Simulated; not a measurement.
# BaBr2 (Pnma): V_Ba (site 2), q = +1, part 2 of 2

Aim: the structure, spin and electronic states of V_Ba (site 2) in BaBr2 (Pnma) with charge +1. The model is a cell of 96 host atoms with 1 Ba taken out.

Plane-wave PAW DFT, PBEsol, r2SCAN and PBE0 form with 0.26 exact exchange; relaxation and single points of a defect supercell at fixed charge in a uniform background.

So far. Step 2 (Relaxation, PBEsol): Among the atoms that came to bonding distance: Br35–Br43 2.71 Å (from 3.76); Br41–Br43 2.50 Å (from 3.65); Br34–Br19 2.92 Å (from 3.76).

In doubt: a hybrid run on one k-point (step 5), which bears on gaps, levels and energies.

**3. Single point**

Level of this step: plane-wave PAW DFT, PBEsol; single point of a supercell at fixed charge in a uniform background.

This run also reports how far each state near the gap is spread, and the spin density at the nuclei.

Contents of qp1_M1.semi/input.yaml:

```yaml
crystal:
  checkpoint: "../qp1_M1.relax_smeared.run"
  host: checkpoint
total_charge: 1
basis:
  ecutwfc: 420
  xc_grid: 2
hamiltonian:
  xc: pbesol
kpoints:
  mp_grid: { grid: [1, 1, 1] }
magnetization:
  spin_polarized: true
  initial_magnetization: 1
  spin_locking: { lock_magnetization: hard }
scf:
  occupations: { method: fermi_dirac, width: 0.01 }
  max_iter: 100
output:
  forces: true
  charged_corrections:
    epsilon: [3.83, 3.85, 3.88]
    static_epsilon: [11.31, 10.18, 11.19]
    defect_position: [0.278591, 0.559412, 0.596409]
  eigenvalues: true
  eigenstates: { localisation: true }
  efg: {}
checkpoint:
  read: "../qp1_M1.relax_smeared.run"
  write: "../qp1_M1.semi.run"
  compress: false
  write_wavefunctions: false
  write_every: 100000
```

Launch:

```sh
$ dft run input.yaml --threads 32 --pin off --max-ram 131891MiB --backend cuda --events-out ev --progress --plain --runs-dir out
```

Numbers of over 12 decimals in the logs are rounded to 6 here.

Log:

```text
[...]
crystal.checkpoint: the structure is that of <dir>, a `relax` run, at its step 32: its result, under pbesol at a charge of 1 e; 95 atoms read, 0 with a starting moment; crystal.structure_sha256 for this input is
Ba: output.efg is read without spin–orbit coupling, which moves field gradients at and beside such atoms by some per cent and up to a factor of two; PAW files take it under magnetization.noncollinear and magnetization.spin_orbit
[...]
GPU FFT provider: cuFFT
GPU libraries: cuBLAS 13.8.1, cuFFT 12.4.0, cuSOLVER 12.3.2
[...]
Crystal: 95 atoms, lattice volume = 3143.652 Å³
Basis set: ecut = 420 eV, 61379 PW (Γ), exchange–correlation on 300×180×256 points (8 copies of the dense FFT grid, shifted against one another)
Bands: 474, of which v1, the nominal top of the filled ones, is band 379 counted from 1 (378 counted from 0)
Symmetry: 1 space group operations
[...]
k-points: 1
[...]
Stability of the state it starts from, as read at its close in the collinear treatment: not read negative (Ritz values of 1 − χ₀K, real part plus size of imaginary part, from 1.0 to 1.6, by its mixing steps under no symmetry); [...]
Starting moments: Σ|m| = 1 μB on 95 of 95 sites; this step starts from the density that it was given
[...]
GPU buffer pool allocated for 1728000 grid points (all kernels)
[...]
SCF iter   1: F=—  HF=-357087.414636 eV  |Δ(HF+E_count)|=         —  Δρ=4.92e-7 (↑3.24e-7 ↓4.92e-7)  dr2=4.15e-8  dr2_m=7.56e-10  M=1.000 μB ∫|m|=1.084 μB  Hψ=2320
[...]
SCF iter   2: F=-357087.414636 eV  HF=-357087.414636 eV  |Δ(HF+E_count)|=   4.37e-9  Δρ=2.68e-7 (↑2.25e-7 ↓2.68e-7)  dr2=1.45e-8  dr2_m=1.29e-10  M=1.000 μB ∫|m|=1.084 μB  Hψ=1652
SCF 1 converged in 2 iterations: F = -357087.414636 eV  dr2 = 1.45e-8
[...]
SCF converged after 2 iterations
[...]
Magnetization: 1.0000 μB (379.0000 up, 378.0000 down)
Absolute magnetization: 1.0683 μB (∫|ρ↑−ρ↓|, with the PAW one-centre terms)
[...]
Per-site moments (μB) at R_I (Å): [(0.00318819, 1.289072), (6.493534348962314e-6, 1.281905), (0.00154462, 1.304563), [... 6 left out ...]
Free energy (F): -357087.414636 eV
[...]
Internal energy: -357087.414636 eV  (E = F + TS)
E sigma→0 (E₀):  -357087.414636 eV
Fermi energy:    4.559599 (↑ 5.090493, ↓ 4.555878) eV
[...]
--- Forces (eV/Å), atoms counted from 1 ---
  atom   1  Ba     0.00179692     0.00263920     0.00201310
  atom   2  Ba     0.00020312    -0.00121989     0.00114866
  [... 4 atoms left out ...]
  [... 89 more lines of this table ...]
  max |Σ_I F_I| component: 6.07e-5 eV/Å
--- PAW observables at the nuclei: V_zz in 10²¹ V/m², potentials from the cell's mean, atoms counted from 1 ---
  [...]
F Makov-Payne    = n/a  (the rows are of the electrons' constant alone; dft place-levels tells what screens the charge)
[...]
--- Band table (eV) ---
[...]
```

Run time: 6 s. Hardware: 1 × NVIDIA GB200 with 32 threads of Arm Neoverse V2, shared host; peak memory 3.2 GiB.

States next to the filling edge at the first k-point, on the run's own zero (eigenstates.tsv). The participation number counts the atoms that a state is spread over, of 95; bands count from 0.

```tsv
spin	band	energy (eV)	occupation	participation	largest share on	share
down	372	4.188	1.00	37.2	Br70	0.07
down	373	4.207	1.00	29.3	Br45	0.12
down	374	4.231	1.00	38.0	Br89	0.05
down	375	4.261	1.00	14.9	Br33	0.17
down	376	4.316	1.00	7.1	Br45	0.34
down	377	4.349	1.00	8.5	Br32	0.23
down	378	4.762	0.00	3.0	Br34	0.43
down	379	5.831	0.00	3.5	Br43	0.38
down	380	8.438	0.00	77.3	Ba52	0.02
down	381	8.698	0.00	68.9	Ba2	0.05
down	382	8.898	0.00	41.1	Ba2	0.07
up	373	4.199	1.00	32.0	Br45	0.10
up	374	4.218	1.00	32.9	Br34	0.09
up	375	4.232	1.00	43.2	Br45	0.05
up	376	4.270	1.00	18.5	Br33	0.15
up	377	4.327	1.00	7.2	Br45	0.33
up	378	4.350	1.00	9.1	Br32	0.23
up	379	5.830	0.00	3.5	Br43	0.38
up	380	8.437	0.00	77.3	Ba29	0.02
up	381	8.696	0.00	69.2	Ba2	0.05
up	382	8.897	0.00	41.4	Ba2	0.07
up	383	8.994	0.00	34.4	Ba29	0.10
```

Under PBEsol at the zone centre alone, the highest filled state is spin up, spread over 9 of 95 atoms, and the lowest empty one, 0.41 eV above it, is spin down, spread over 3 of 95 atoms.

The largest moments in the atoms' spheres: Br34 0.36, Br19 0.34, Br17 0.05, Br46 0.02, Br95 0.01, Br63 0.01 μB.

Isotropic hyperfine couplings from the contact spin densities (Fermi contact term with core polarisation, no dipolar part), the largest:

```tsv
atom	isotope	distance from the centre (Å)	contact spin density (e/Å³)	A (MHz)
Br19	79Br	2.95	1.16	193.9
Br34	79Br	3.19	0.924	153.9
Br17	79Br	5.67	0.101	16.8
Br46	79Br	6.49	0.0337	5.6
Ba28	137Ba	5.59	-0.0741	-5.5
Ba73	137Ba	5.36	-0.0362	-2.7
Br95	79Br	6.70	0.0118	2.0
Ba1	137Ba	5.26	0.0236	1.8
Br41	79Br	2.95	-0.0101	-1.7
Br59	79Br	5.97	-0.00955	-1.6
```

**4. Single point, r2SCAN**

r2SCAN on the same structure is run to see how far the result rests on the functional, though not on the errors that semilocal functionals share.

qp1_M1.scan/input.yaml, as its differences from qp1_M1.semi/input.yaml of step 3:

```diff
@@ -5,6 +5,6 @@
 basis:
-  ecutwfc: 420
+  ecutwfc: 500
   xc_grid: 2
 hamiltonian:
-  xc: pbesol
+  xc: r2scan
 kpoints:
@@ -25,7 +25,4 @@
   eigenvalues: true
-  eigenstates: { localisation: true }
-  efg: {}
 checkpoint:
-  read: "../qp1_M1.relax_smeared.run"
-  write: "../qp1_M1.semi.run"
+  write: "../qp1_M1.scan.run"
   compress: false
```

Log:

```text
[...]
Warning: This run holds its total moment fixed (magnetization.spin_locking.lock_magnetization: hard) and mixes its density by anderson or broyden (scf.mixing.algorithm, typed or taken by auto). [...]
[...]
GPU FFT provider: cuFFT
GPU libraries: cuBLAS 13.8.1, cuFFT 12.4.0, cuSOLVER 12.3.2
[...]
Crystal: 95 atoms, lattice volume = 3143.652 Å³
Basis set: ecut = 500 eV, 79861 PW (Γ), exchange–correlation on 324×192×288 points (8 copies of the dense FFT grid, shifted against one another)
Bands: 474, of which v1, the nominal top of the filled ones, is band 379 counted from 1 (378 counted from 0)
Symmetry: 1 space group operations
[...]
k-points: 1
[...]
Starting moments: Σ|m| = 1 μB on 2 of 95 sites
[...]
GPU buffer pool allocated for 2239488 grid points (all kernels)
[...]
this state was not tested for a lower state beside it, because the mixer in use, unlike msr1, does not test its closes by its own steps (another_mixer; see scf.mixing.algorithm and scf.lower_state_search)
SCF converged after 19 iterations
Magnetization: 1.0000 μB (379.0000 up, 378.0000 down)
Absolute magnetization: 1.1205 μB (∫|ρ↑−ρ↓|, with the PAW one-centre terms)
[...]
Per-site moments (μB) at R_I (Å): [(0.0029067, 1.289072), (2.809708313946671e-6, 1.281905), (0.00122023, 1.304563), [... 6 left out ...]
Free energy (F): -363879.698771 eV
[...]
Internal energy: -363879.698771 eV  (E = F + TS)
E sigma→0 (E₀):  -363879.698771 eV
Fermi energy:    4.466021 (↑ 4.970930, ↓ 4.462809) eV
[...]
--- Forces (eV/Å), atoms counted from 1 ---
  atom   1  Ba    -0.00693928    -0.00341063     0.01105071
  atom   2  Ba    -0.05150251    -0.08038470    -0.04090325
  [... 4 atoms left out ...]
  [... 89 more lines of this table ...]
  max |Σ_I F_I| component: 1.44e-4 eV/Å
[...]
--- Band table (eV) ---
[...]
```

It took 5.4 s on 1 × NVIDIA GB200 with 32 threads; peak memory 3 GiB.

Under r2SCAN at the zone centre alone the largest force component on this structure is 0.16 eV/Å, so it isn't at rest in these settings. Filled and empty levels lie 0.65 eV apart, against 0.41 eV under PBEsol at the same k-points.

The largest moments in the atoms' spheres: Br34 0.39, Br19 0.36, Br17 0.04, Br46 0.01, Br95 0.01, Br63 0.01 μB.

**5. Single point on the relaxed structure, PBE0 form with 0.26 exact exchange**

Exact exchange opens the gap and lessens the self-interaction that spreads bound carriers; this run is a single point, since a relaxation would cost many times more. This run also reports how far each state near the gap is spread, and the spin density at the nuclei.

qp1_M1.hyb/input.yaml, as its differences from qp1_M1.scan/input.yaml of step 4:

```diff
@@ -5,6 +5,6 @@
 basis:
-  ecutwfc: 500
+  ecutwfc: 420
   xc_grid: 2
 hamiltonian:
-  xc: r2scan
+  xc: { preset: pbe0, exx: 0.26 }
 kpoints:
@@ -25,4 +25,7 @@
   eigenvalues: true
+  eigenstates: { localisation: true }
+  efg: {}
 checkpoint:
-  write: "../qp1_M1.scan.run"
+  read: "../qp1_M1.relax_smeared.run"
+  write: "../qp1_M1.hyb.run"
   compress: false
```

Log:

```text
[...]
Warning: checkpoint.read: hamiltonian.xc differs: saved pbesol, current {"exchange":"pbe","correlation":"pbe","exx":{"coeff":0.26,"omega":null}}; the SCF iterates under this deck's functional from the saved state
[...]
GPU FFT provider: cuFFT
GPU libraries: cuBLAS 13.8.1, cuFFT 12.4.0, cuSOLVER 12.3.2
[...]
Crystal: 95 atoms, lattice volume = 3143.652 Å³
Basis set: ecut = 420 eV, 61379 PW (Γ), exchange–correlation on 300×180×256 points (8 copies of the dense FFT grid, shifted against one another)
Bands: 474, of which v1, the nominal top of the filled ones, is band 379 counted from 1 (378 counted from 0)
Symmetry: 1 space group operations
[...]
k-points: 1
[...]
GPU buffer pool allocated for 1728000 grid points (all kernels)
[...]
iter 1 solved again at ethr=1.32e-4 eV; its pass at ethr=1.00e-1 eV (dr2=1.00e0 eV) is discarded
[...]
hybrid SCF converged: 2 outer / 16 inner (+6 warm-up), last move |dexx| = 1.38e-5 eV, tail = 1.18e-7 eV
Magnetization: 1.0000 μB (379.0000 up, 378.0000 down)
Absolute magnetization: 1.1153 μB (∫|ρ↑−ρ↓|, with the PAW one-centre terms)
[...]
Per-site moments (μB) at R_I (Å): [(0.00273599, 1.289072), (7.580561240270201e-7, 1.281905), (0.00117146, 1.304563), [... 6 left out ...]
Free energy (F): -363022.997933 eV
[...]
Internal energy: -363022.997933 eV  (E = F + TS)
E sigma→0 (E₀):  -363022.997933 eV
Fermi energy:    4.347790 (↑ 4.858361, ↓ 4.344534) eV
[...]
--- Forces (eV/Å), atoms counted from 1 ---
  atom   1  Ba    -0.06242743    -0.03640365     0.02337505
  atom   2  Ba    -0.03849176    -0.05093829    -0.02389101
  [... 4 atoms left out ...]
  [... 89 more lines of this table ...]
  max |Σ_I F_I| component: 8.34e-4 eV/Å
[...]
--- Band table (eV) ---
[...]
```

The job ended after 33 s (1 × NVIDIA GB200 with 32 threads; peak memory 4.2 GiB).

Under PBE0 form with 0.26 exact exchange at the zone centre alone the largest force component on this structure is 0.40 eV/Å, so it isn't at rest in these settings.

Under PBE0 form with 0.26 exact exchange at the zone centre alone, the highest filled state is spin down, spread over 9 of 95 atoms, and the lowest empty one, 2.18 eV above it, is spin down, spread over 3 of 95 atoms.

The largest moments in the atoms' spheres: Br34 0.41, Br19 0.37, Br17 0.03, Br46 0.01, Br95 0.01, Br63 0.00 μB.

Contact couplings A = (2/3) μ0 ge μB gN μN ρs / (2S h), for each element's most abundant magnetic isotope:

```tsv
atom	isotope	distance from the centre (Å)	contact spin density (e/Å³)	A (MHz)
Br19	79Br	2.95	1.53	254.4
Br34	79Br	3.19	1.22	203.0
Br17	79Br	5.67	0.152	25.3
Br46	79Br	6.49	0.0464	7.7
Ba28	137Ba	5.59	-0.0909	-6.7
```

**6. Summary of results**

- charge: +1
- total moment: 1.00 μB, locked in the input
- energy gained in the first finished relaxation of this state as set up: 1.24 eV, from the randomly displaced start
- largest displacement from the ideal sites (PBEsol): 1.77 Å
- atoms nearest to the centre (PBEsol): Br 2.54, Br 2.95, Br 2.95, Br 3.02, Br 3.19, Br 3.66, Br 3.68 Å
- highest filled state at the first k-point (PBEsol, zone centre alone): spin up, spread over 9 of 95 atoms
- lowest empty state at the first k-point (PBEsol, zone centre alone): 0.41 eV above it, spin down, spread over 3 of 95 atoms
- largest moment in an atom's sphere (PBEsol, zone centre alone): 0.36 μB on Br34, 3.2 Å from the centre; 1 other comes within a tenth of that
- largest contact hyperfine coupling (PBEsol, zone centre alone): 194 MHz (79Br, Br19)
- largest moment in an atom's sphere (r2SCAN, zone centre alone): 0.39 μB on Br34, 3.2 Å from the centre; 1 other comes within a tenth of that
- highest filled state at the first k-point (PBE0 form with 0.26 exact exchange, zone centre alone): spin down, spread over 9 of 95 atoms
- lowest empty state at the first k-point (PBE0 form with 0.26 exact exchange, zone centre alone): 2.18 eV above it, spin down, spread over 3 of 95 atoms
- largest moment in an atom's sphere (PBE0 form with 0.26 exact exchange, zone centre alone): 0.41 μB on Br34, 3.2 Å from the centre; 1 other comes within a tenth of that

**Reading.** At charge +1 the cell relaxes by 1.24 eV from its start (a figure that depends in part on that start) in its first finished relaxation; after the last one (PBEsol) atoms stand up to 1.77 Å from the ideal sites; at the first k-point (PBEsol, zone centre alone) the highest filled state is spread over 9 of 95 atoms and the lowest empty one lies 0.41 eV above it. The energy fell by 1.239 eV from the randomly displaced start; against the sites as typed, Br35 ends farthest off, by 1.77 Å. Under r2SCAN at the zone centre alone the largest force component on this structure is 0.16 eV/Å, so it isn't at rest in these settings. Fixed occupations did not converge here, and a width of 0.01 eV did. What this leaves open (PBEsol results): sampling at the zone centre alone can move energies of charged and open-shell states by tenths of an eV or more in cells of this size; PBEsol makes the gap too small and tends to spread out bound carriers; spin–orbit coupling, which can matter with heavy atoms, is left out.

[Logs are printed without paths, hosts, clocks, repeated set-up lines and the standing remarks that a program may print on its own settings, such as how far it seeks lower states.]

[Hosts, paths, dates, database ids (printed as entryN), source tags and the programs' standing remarks are cut or masked in the printed files.]

[A defect's name tells the site on which it was built; relaxed atoms can leave that site.]

[For some hosts the program warned that the k-mesh of the response run may be too coarse for force constants and the static dielectric constant; such warnings are not shown here.]
